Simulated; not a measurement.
# The substitutional impurity Br_P in BP (F-43m) at charge +2

Wanted: the geometry of Br_P at charge +2 in BP (F-43m), and the states that it brings. We take a cell of 54 host atoms with 1 P taken out and 1 Br put in.

Program: an electronic-structure code. Level of theory: plane-wave PAW DFT, r2SCAN; relaxation and single points of a defect supercell at fixed charge in a uniform background. Results are calculated unless marked as measured.

### Step 1. The structure

The cell holds 54 atoms: 27 B, 26 P and 1 Br. Cell: a = 9.623 Å, b = 9.623 Å, c = 9.623 Å, α = 60.0°, β = 60.0°, γ = 60.0°. It derives from BP (space group F-43m). Nearest the centre at fractional (0.250, 0.583, 0.583): Br10 at 0.00 Å, B35 at 1.96 Å, B29 at 1.96 Å, B17 at 1.96 Å, B33 at 1.96 Å, P28 at 3.21 Å, P14 at 3.21 Å, P6 at 3.21 Å. The cell carries charge +2.

Screening for the image-charge correction: ε∞ = 9.31, ε0 = 9.42, computed on the host (DFPT, PBEsol, on the r2SCAN cell), and a cell off the functional's own equilibrium shifts the ionic part.

The cell's shortest repeat is 9.6 Å.

### Step 2. Relaxing the atoms, r2SCAN

Each atom starts 0.05 Å or so off its site in a random direction: a symmetric start keeps its symmetry, and would miss off-centre moves and Jahn–Teller distortions. Forces are taken on a 2×2×2 shifted mesh. The cell holds 2 electrons fewer than the neutral one, with a uniform background that keeps it neutral on the whole.

Input file qp2.relax/input.yaml:

```yaml
crystal:
  lattice:
    - [0.0, 6.80455623, 6.80455623]
    - [6.80455623, 0.0, 6.80455623]
    - [6.80455623, 6.80455623, 0.0]
  atoms:
    - { symbol: B, position: [0.0, 0.0, 0.0] }
    - { symbol: P, position: [0.25, 0.25, 0.25] }
    - { symbol: B, position: [0.0, 0.0, 0.33333333] }
    - { symbol: P, position: [0.25, 0.25, 0.58333333] }
    - { symbol: B, position: [0.0, 0.0, 0.66666667] }
    - { symbol: P, position: [0.25, 0.25, 0.91666667] }
    - { symbol: B, position: [0.0, 0.33333333, 0.0] }
    - { symbol: P, position: [0.25, 0.58333333, 0.25] }
    - { symbol: B, position: [0.0, 0.33333333, 0.33333333] }
    - { symbol: Br, position: [0.25, 0.58333333, 0.58333333] }
    - { symbol: B, position: [0.0, 0.33333333, 0.66666667] }
    - { symbol: P, position: [0.25, 0.58333333, 0.91666667] }
    - { symbol: B, position: [0.0, 0.66666667, 0.0] }
    - { symbol: P, position: [0.25, 0.91666667, 0.25] }
    - { symbol: B, position: [0.0, 0.66666667, 0.33333333] }
    - { symbol: P, position: [0.25, 0.91666667, 0.58333333] }
    - { symbol: B, position: [0.0, 0.66666667, 0.66666667] }
    - { symbol: P, position: [0.25, 0.91666667, 0.91666667] }
    - { symbol: B, position: [0.33333333, 0.0, 0.0] }
    - { symbol: P, position: [0.58333333, 0.25, 0.25] }
    - { symbol: B, position: [0.33333333, 0.0, 0.33333333] }
    - { symbol: P, position: [0.58333333, 0.25, 0.58333333] }
    - { symbol: B, position: [0.33333333, 0.0, 0.66666667] }
    - { symbol: P, position: [0.58333333, 0.25, 0.91666667] }
    - { symbol: B, position: [0.33333333, 0.33333333, 0.0] }
    - { symbol: P, position: [0.58333333, 0.58333333, 0.25] }
    - { symbol: B, position: [0.33333333, 0.33333333, 0.33333333] }
    - { symbol: P, position: [0.58333333, 0.58333333, 0.58333333] }
    - { symbol: B, position: [0.33333333, 0.33333333, 0.66666667] }
    - { symbol: P, position: [0.58333333, 0.58333333, 0.91666667] }
    - { symbol: B, position: [0.33333333, 0.66666667, 0.0] }
    - { symbol: P, position: [0.58333333, 0.91666667, 0.25] }
    - { symbol: B, position: [0.33333333, 0.66666667, 0.33333333] }
    - { symbol: P, position: [0.58333333, 0.91666667, 0.58333333] }
    - { symbol: B, position: [0.33333333, 0.66666667, 0.66666667] }
    - { symbol: P, position: [0.58333333, 0.91666667, 0.91666667] }
    - { symbol: B, position: [0.66666667, 0.0, 0.0] }
    - { symbol: P, position: [0.91666667, 0.25, 0.25] }
    - { symbol: B, position: [0.66666667, 0.0, 0.33333333] }
    - { symbol: P, position: [0.91666667, 0.25, 0.58333333] }
    - { symbol: B, position: [0.66666667, 0.0, 0.66666667] }
    - { symbol: P, position: [0.91666667, 0.25, 0.91666667] }
    - { symbol: B, position: [0.66666667, 0.33333333, 0.0] }
    - { symbol: P, position: [0.91666667, 0.58333333, 0.25] }
    - { symbol: B, position: [0.66666667, 0.33333333, 0.33333333] }
    - { symbol: P, position: [0.91666667, 0.58333333, 0.58333333] }
    - { symbol: B, position: [0.66666667, 0.33333333, 0.66666667] }
    - { symbol: P, position: [0.91666667, 0.58333333, 0.91666667] }
    - { symbol: B, position: [0.66666667, 0.66666667, 0.0] }
    - { symbol: P, position: [0.91666667, 0.91666667, 0.25] }
    - { symbol: B, position: [0.66666667, 0.66666667, 0.33333333] }
    - { symbol: P, position: [0.91666667, 0.91666667, 0.58333333] }
    - { symbol: B, position: [0.66666667, 0.66666667, 0.66666667] }
    - { symbol: P, position: [0.91666667, 0.91666667, 0.91666667] }
  host:
    repeats: [3, 3, 3]
    atoms:
      - { symbol: B, position: [0.0, 0.0, 0.0] }
      - { symbol: P, position: [0.75, 0.75, 0.75] }
total_charge: 2
basis:
  ecutwfc: 500
  xc_grid: 2
hamiltonian:
  xc: r2scan
  pseudopotentials: { kind: paw, paw: { folder: soft_1 } }
kpoints:
  mp_grid: { grid: [2, 2, 2], shift: [0.5, 0.5, 0.5] }
scf:
  occupations: { method: fixed }
  max_iter: 100
output:
  forces: true
  charged_corrections:
    epsilon: 9.31
    static_epsilon: 9.42
    defect_position: [0.25, 0.583333, 0.583333]
relax:
  f_tol: 0.02
  max_steps: 80
  random_displacement: { amplitude: 0.05, seed: 2652 }
checkpoint:
  write: "../qp2.relax.run"
  compress: false
  write_wavefunctions: true
  write_every: 100000
```

Command:

```sh
dft run input.yaml --threads 4 --pin off --max-ram 7536MiB --backend cpu --events-out ev --progress --plain --runs-dir out
```

Numbers of over 12 decimals in the logs are rounded to 6 here.

Log:

```text
[... repeated set-up lines and file paths are left out, and long positions are rounded to six places ...]
Engine: dft, aarch64-unknown-linux-gnu
Pseudopotentials: kind: paw
Pseudopotential: B, paw, valence charge 3, recommended cutoff 500 eV (meta_gga), soft_1/B.paw
Pseudopotential: P, paw, valence charge 5, recommended cutoff 500 eV (meta_gga), soft_1/P.paw
Pseudopotential: Br, paw, valence charge 7, recommended cutoff 500 eV (meta_gga), soft_1/Br.paw
Functional definition: r2SCAN
  parameter k0 = 0.174
  parameter k1 = 0.065
  parameter a1 = 4.9479
  exchange = r2scan_x(k0 = k0, k1 = k1, a1 = a1)
  correlation = r2scan_c
Crystal: 54 atoms, lattice volume = 630.129 Å³
Basis set: ecut = 500 eV, 16049 PW (Γ), exchange–correlation on 144×144×144 points (8 copies of the dense FFT grid, shifted against one another)
Bands: 162, of which v1, the nominal top of the filled ones, is band 108 counted from 1 (107 counted from 0)
Symmetry: 1 space group operations
k-points: 4 of 8 (time reversal used)
Non-local potential: B, projectors of the file, l = 0: 2, l = 1: 2, l = 2: 1
Non-local potential: P, projectors of the file, l = 0: 2, l = 1: 2, l = 2: 1
Non-local potential: Br, projectors of the file, l = 0: 2, l = 1: 2, l = 2: 2
PAW form: soft (Blöchl's): semilocal exchange-correlation on the pseudo side does not see the compensation charge
PAW frozen core: B, regenerated for the run's functional (the file was generated under x = pbe(κ = 0.804, μ = 0.219515), c = pbe(β = 0.066725))
PAW frozen core: P, regenerated for the run's functional (the file was generated under x = pbe(κ = 0.804, μ = 0.219515), c = pbe(β = 0.066725))
PAW frozen core: Br, regenerated for the run's functional (the file was generated under x = pbe(κ = 0.804, μ = 0.219515), c = pbe(β = 0.066725))
PAW one-centre angular grid: B, 302 points (default); XC on 223 of its mesh's 2233 points in the sphere
PAW one-centre angular grid: P, 302 points (default); XC on 160 Gauss nodes
PAW one-centre angular grid: Br, 302 points (default); XC on 160 Gauss nodes
Initial density: superposition of atomic densities (chi_scale 0.1, normalization cell, long waves kept (reshape's long-wave potential 0.27 eV rms))
Initial wavefunctions: pseudopotential atomic-orbital guess
Functional: x = r2scan, c = r2scan; τ floored in thin density (d = 2e-4 eV/Å³)
SCF iter   1: F=—  HF=-26815.151830 eV  |F-HF|=—  |Δ(HF+E_count)|=         —  Δρ=9.07e-2  dr2=7.75e1  dr2_τ=5.86e0  ethr=3.10e-3  ⟨swp⟩=5.8  Hψ=2320  notcnv=0  defer=195
preconditioner: auto → Resta (q_TF=auto, 2.282 Å⁻¹)  ε∞=4.4  [insulator: Δε(μ)=2.283 eV  Ē_g=11.753 eV  n_scr=136 (ndim 8)  ℏωp=21.7 eV  f_vac=0.000  ε∞_Penn≈4.4]
SCF iter   2: F=—  HF=-26798.947694 eV  |F-HF|=—  |Δ(HF+E_count)|=    1.62e1  Δρ=4.49e-2  dr2=1.58e1  dr2_τ=3.04e-1  ethr=3.10e-3  ⟨swp⟩=5.0  Hψ=1189  notcnv=0  defer=206
SCF iter   3: F=—  HF=-26796.580427 eV  |F-HF|=—  |Δ(HF+E_count)|=    2.37e0  Δρ=9.56e-3  dr2=6.15e-1  dr2_τ=1.90e-2  ethr=3.10e-3  ⟨swp⟩=5.0  Hψ=969  notcnv=0  defer=203
SCF iter   4: F=—  HF=-26796.614328 eV  |F-HF|=—  |Δ(HF+E_count)|=   3.39e-2  Δρ=1.85e-3  dr2=2.05e-2  dr2_τ=1.73e-3  ethr=2.85e-4  ⟨swp⟩=2.5  Hψ=1017  notcnv=0  defer=208
SCF iter   5: F=—  HF=-26796.617530 eV  |F-HF|=—  |Δ(HF+E_count)|=   3.20e-3  Δρ=4.32e-4  dr2=8.46e-4  dr2_τ=8.22e-5  ethr=9.50e-6  ⟨swp⟩=3.0  Hψ=907  notcnv=0  defer=208
SCF iter   6: F=—  HF=-26796.617813 eV  |F-HF|=—  |Δ(HF+E_count)|=   2.83e-4  Δρ=7.64e-5  dr2=4.66e-5  dr2_τ=4.27e-6  ethr=3.92e-7  ⟨swp⟩=2.0  Hψ=984  notcnv=0  defer=208
SCF iter   7: F=-26796.617813 eV  HF=-26796.617814 eV  |F-HF|=1.39e-6  |Δ(HF+E_count)|=   1.34e-6  Δρ=1.52e-5  dr2=2.36e-6  dr2_τ=9.61e-8  ethr=4.63e-9  ⟨swp⟩=5.5  Hψ=2135  notcnv=0
SCF 1 converged in 7 iterations: F = -26796.617813 eV  dr2 = 2.36e-6
  greatest PAW one-centre occupation: 0.913 electrons in one spin orbital (limit 2), on the Br atom at site 9 (counted from 0), in its partial waves of l = 0
relax step   1: F+E_penalty+E_count = -26796.61781280 eV  Δ(F+E_penalty+E_count) = +0.000e0 eV  max|allowed force component| = 2.390e0 eV/Å  Δτ_max = 0.0000 Å  (7 SCF iters, dr2 threshold 1.00e-5 eV, accepted)
[... the SCF cycles and remarks between the steps are left out from here to the last step ...]
relax step   2: F+E_penalty+E_count = -26798.85820448 eV  Δ(F+E_penalty+E_count) = -2.240e0 eV  max|allowed force component| = 1.199e0 eV/Å  Δτ_max = 0.1448 Å  (5 SCF iters, dr2 threshold 1.00e-4 eV, accepted)
relax step   3: F+E_penalty+E_count = -26799.52992677 eV  Δ(F+E_penalty+E_count) = -6.717e-1 eV  max|allowed force component| = 3.221e-1 eV/Å  Δτ_max = 0.0872 Å  (5 SCF iters, dr2 threshold 8.99e-5 eV, accepted)
relax step   4: F+E_penalty+E_count = -26799.58621328 eV  Δ(F+E_penalty+E_count) = -5.629e-2 eV  max|allowed force component| = 2.402e-2 eV/Å  Δτ_max = 0.0579 Å  (5 SCF iters, dr2 threshold 7.49e-6 eV, accepted)
SCF iter   1: F=—  HF=-26799.586946 eV  |F-HF|=—  |Δ(HF+E_count)|=         —  Δρ=3.30e-4  dr2=7.47e-4  dr2_τ=2.24e-4  ethr=3.43e-6  ⟨swp⟩=5.0  Hψ=1298  notcnv=0  defer=207
SCF iter   2: F=—  HF=-26799.587006 eV  |F-HF|=—  |Δ(HF+E_count)|=   6.02e-5  Δρ=1.64e-4  dr2=1.38e-4  dr2_τ=2.22e-6  ethr=3.46e-7  ⟨swp⟩=2.0  Hψ=1001  notcnv=0  defer=207
SCF iter   3: F=—  HF=-26799.586986 eV  |F-HF|=—  |Δ(HF+E_count)|=   1.93e-5  Δρ=3.29e-5  dr2=5.54e-6  dr2_τ=1.41e-7  ethr=6.38e-8  ⟨swp⟩=2.2  Hψ=843  notcnv=0  defer=207
SCF iter   4: F=—  HF=-26799.586786 eV  |F-HF|=—  |Δ(HF+E_count)|=   2.01e-4  Δρ=4.94e-6  dr2=1.71e-7  dr2_τ=9.46e-9  ethr=2.56e-9  ⟨swp⟩=2.0  Hψ=883  notcnv=0  defer=207
SCF iter   5: F=-26799.586786 eV  HF=-26799.586786 eV  |F-HF|=9.45e-9  |Δ(HF+E_count)|=   3.56e-8  Δρ=1.25e-6  dr2=2.10e-8  dr2_τ=1.31e-9  ethr=4.63e-11  ⟨swp⟩=5.0  Hψ=2126  notcnv=0
SCF 5 converged in 5 iterations: F = -26799.586786 eV  dr2 = 2.10e-8
relax step   5: F+E_penalty+E_count = -26799.58678590 eV  Δ(F+E_penalty+E_count) = -5.726e-4 eV  max|allowed force component| = 1.222e-2 eV/Å  Δτ_max = 0.0039 Å  (5 SCF iters, accepted)
NSCF: frozen V_eff on 4 k-points
the band table was solved once a step of the walk had ended and its energy, with any forces and stress, was formed, with the checks that follow a solve (3880 applications of the Hamiltonian). They found nothing against the state; [...]
iter 1 solved again at ethr=9.68e-12 eV; its pass at ethr=3.10e-3 eV (dr2=2.09e-8 eV) is discarded
SCF iter   1: F=—  HF=-26799.586786 eV  |F-HF|=—  |Δ(HF+E_count)|=         —  Δρ=1.26e-6  dr2=2.10e-8  dr2_τ=1.31e-9  ethr=9.68e-12  ⟨swp⟩=1.0  Hψ=1812  notcnv=0
SCF iter   2: F=-26799.586786 eV  HF=-26799.586786 eV  |F-HF|=4.18e-10  |Δ(HF+E_count)|=  7.31e-10  Δρ=7.23e-7  dr2=4.50e-9  dr2_τ=1.27e-10  ethr=9.68e-12  ⟨swp⟩=3.0  Hψ=1386  notcnv=0
SCF 6 converged in 2 iterations: F = -26799.586786 eV  dr2 = 4.50e-9
NSCF: frozen V_eff on 4 k-points
the band table was solved once a step of the walk had ended and its energy, with any forces and stress, was formed, with the checks that follow a solve (2475 applications of the Hamiltonian). They found nothing against the state; [...]
SCF converged after 2 iterations
Free energy (F): -26799.586786 eV
Harris-Foulkes:  -26799.586786 eV  (|F-HF|=4.18e-10)
Internal energy: -26799.586786 eV  (E = F + TS)
E sigma→0 (E₀):  -26799.586786 eV
Fermi energy:    9.026952 eV
--- Per-component energies (eV) ---
  E_band       = 505.965395
  E_kinetic    = 3291.413508
  E_local      = -1699.388578  (includes V_loc(G=0)·N_el)
  E_nonlocal   = 1068.418465
  E_hartree    = 475.887146
  E_xc         = -2836.497830
  E_vxc        = -2968.471503  (∫ρ·V_xc dr)
  E_paw        = -19201.601815  (= ΣΔE_a)
  E_vpaw       = -272.201715  (= ΣTr[D̂ρ^β])
  E_aug_tail   = 0.000006  (compensation charges beyond the density's cutoff)
  E_vtau       = 134.420878  (kinetic-family band-sum trace: ∫τ·v_τ [+ j·A + Jᵃ·Aᵃ] dr)
  E_ewald      = -7894.799655
  E_core_change = -3.018032  (= ΣΔE_core)
  E_smearing   = -0.000000  (= −TS)
  E_closure    = 0.000000  (closes the sum)
  E_deformation_potential = 32.598533  (in the stress; not in F)
  Σ components = -26799.586786   (vs F -26799.586786, Δ=0.00e0)
--- Forces (eV/Å), atoms counted from 1 ---
  atom   1  B     -0.00110446    -0.00047316    -0.00084440
  atom   2  P      0.00511414    -0.00698921    -0.00124121
  [... 5 atoms left out ...]
  atom   8  P     -0.00702177    -0.00412999    -0.00223430
  [... 1 atom left out ...]
  atom  10  Br    -0.00629259    -0.00084439    -0.00418229
  [... 3 atoms left out ...]
  atom  14  P     -0.00112647    -0.01011971     0.00831254
  [... 1 atom left out ...]
  atom  16  P      0.01008296     0.00333282     0.01007231
  atom  17  B     -0.00051491     0.00065956     0.00100422
  [... 4 atoms left out ...]
  atom  22  P     -0.00646464     0.00980253     0.00154802
  [... 3 atoms left out ...]
  atom  26  P     -0.00696629    -0.00242714     0.00671164
  [... 2 atoms left out ...]
  atom  29  B      0.00002437     0.00144231    -0.00078483
  [... 3 atoms left out ...]
  atom  33  B     -0.00018882     0.00019954     0.00025825
  [... 1 atom left out ...]
  atom  35  B     -0.00395849    -0.00258272    -0.00457916
  [... 19 atoms left out ...]
  max |Σ_I F_I| component: 2.59e-3 eV/Å
--- Charged-cell corrections in eV (Makov–Payne, q = +2.000 e, ε = 9.420) ---
  F (periodic)     = -26799.586786  (uncorrected; the corrections below are reported, never added to it)
  E_corr1          = +1.029977  (monopole, q²α_M/2εL)
  F Makov-Payne    = -26798.556809  (F + E_corr1; no measured alignment; for a localised charge, not one spread in a band: unchecked)
  no potential alignment in this run, which stands beside a crystal: run the host's input off dft write-host-input, and read the two finished runs by dft place-levels (neither reads a slab, a wire or a sheet, whose cell leaves a vacuum)
--- Band table (eV) ---
  k-point 0: bands = ["-10.2485", "-6.6484", "-5.7221", "-5.1853", [... 154 left out ...] "15.2944", "15.5857", "15.8717", "15.8718"]
  k-point 1: bands = ["-10.2472", "-6.3686", "-6.0369", "-5.6718", [... 154 left out ...] "15.6341", "15.7087", "15.7620", "15.7973"]
  [... further k-points left out ...]
--- Relaxed structure (5 steps of the walk, 5 accepted, 0 SCFs on fresh bases) ---
  F+E_penalty+E_count = -26799.58678590 eV   max|allowed force component| = 1.222e-2 eV/Å
  atoms:
    - { symbol: B, position: [0.000161, -0.000115, 0.000409] }
    - { symbol: P, position: [0.250045, 0.249793, 0.250362] }
    [... 5 atoms left out ...]
    - { symbol: P, position: [0.248926, 0.581724, 0.248347] }
    [... 1 atom left out ...]
    - { symbol: Br, position: [0.250565, 0.583396, 0.583888] }
    [... 3 atoms left out ...]
    - { symbol: P, position: [0.249063, 0.921067, 0.248216] }
    [... 1 atom left out ...]
    - { symbol: P, position: [0.249040, 0.921254, 0.582343] }
    - { symbol: B, position: [-0.029302, 0.676276, 0.676838] }
    [... 4 atoms left out ...]
    - { symbol: P, position: [0.588297, 0.247667, 0.582357] }
    [... 3 atoms left out ...]
    - { symbol: P, position: [0.588309, 0.581824, 0.248207] }
    [... 2 atoms left out ...]
    - { symbol: B, position: [0.343506, 0.303496, 0.676801] }
    [... 3 atoms left out ...]
    - { symbol: B, position: [0.343514, 0.676285, 0.304015] }
    [... 1 atom left out ...]
    - { symbol: B, position: [0.343757, 0.676546, 0.677051] }
    [... 19 atoms left out ...]
```

Elapsed: 2.4 min, on 4 threads of Arm Neoverse V1, shared host; peak memory 3 GiB; 9.3 min of CPU time.

Step by step:

```csv
step,energy less that of the first step (eV),largest force component (eV/Å)
1,0.0000,2.3903
2,-2.2404,1.1990
3,-2.9121,0.3221
4,-2.9684,0.0240
5,-2.9690,0.0122
```

The atoms that moved most (Å, from the sites as typed, ahead of the random displacement, the mean shift of all atoms taken out):

```csv
atom,dx,dy,dz,length
B35,0.137,0.137,0.137,0.237
B17,0.134,-0.135,-0.135,0.233
B33,-0.135,-0.135,0.134,0.233
B29,-0.135,0.134,-0.135,0.233
P4,-0.023,-0.019,-0.023,0.038
P16,0.024,-0.018,0.024,0.038
P8,-0.023,-0.023,-0.019,0.038
P28,-0.018,0.024,0.024,0.038
```

The largest force component ends at 0.0122 eV/Å, within the tolerance of 0.02 eV/Å. The energy fell by 2.97 eV, counted from the randomly displaced start.

Neighbours of Br10 at the end:

```csv
atom,distance (Å)
B35,2.196
B17,2.199
B33,2.199
B29,2.199
P16,3.237
P12,3.237
P28,3.237
P52,3.240
P14,3.240
P48,3.240
P6,3.240
P26,3.240
P22,3.240
P46,3.245
P8,3.245
P4,3.245
```

(Continued in part 2 of 2.)

[Logs are printed without paths, hosts, clocks, repeated set-up lines and the standing remarks that a program may print on its own settings, such as how far it seeks lower states.]

[Hosts, paths, dates, database ids (printed as entryN), source tags and the programs' standing remarks are cut or masked in the printed files.]

[A defect's name tells the site on which it was built; relaxed atoms can leave that site.]

[For some hosts the program warned that the k-mesh of the response run may be too coarse for force constants and the static dielectric constant; such warnings are not shown here.]
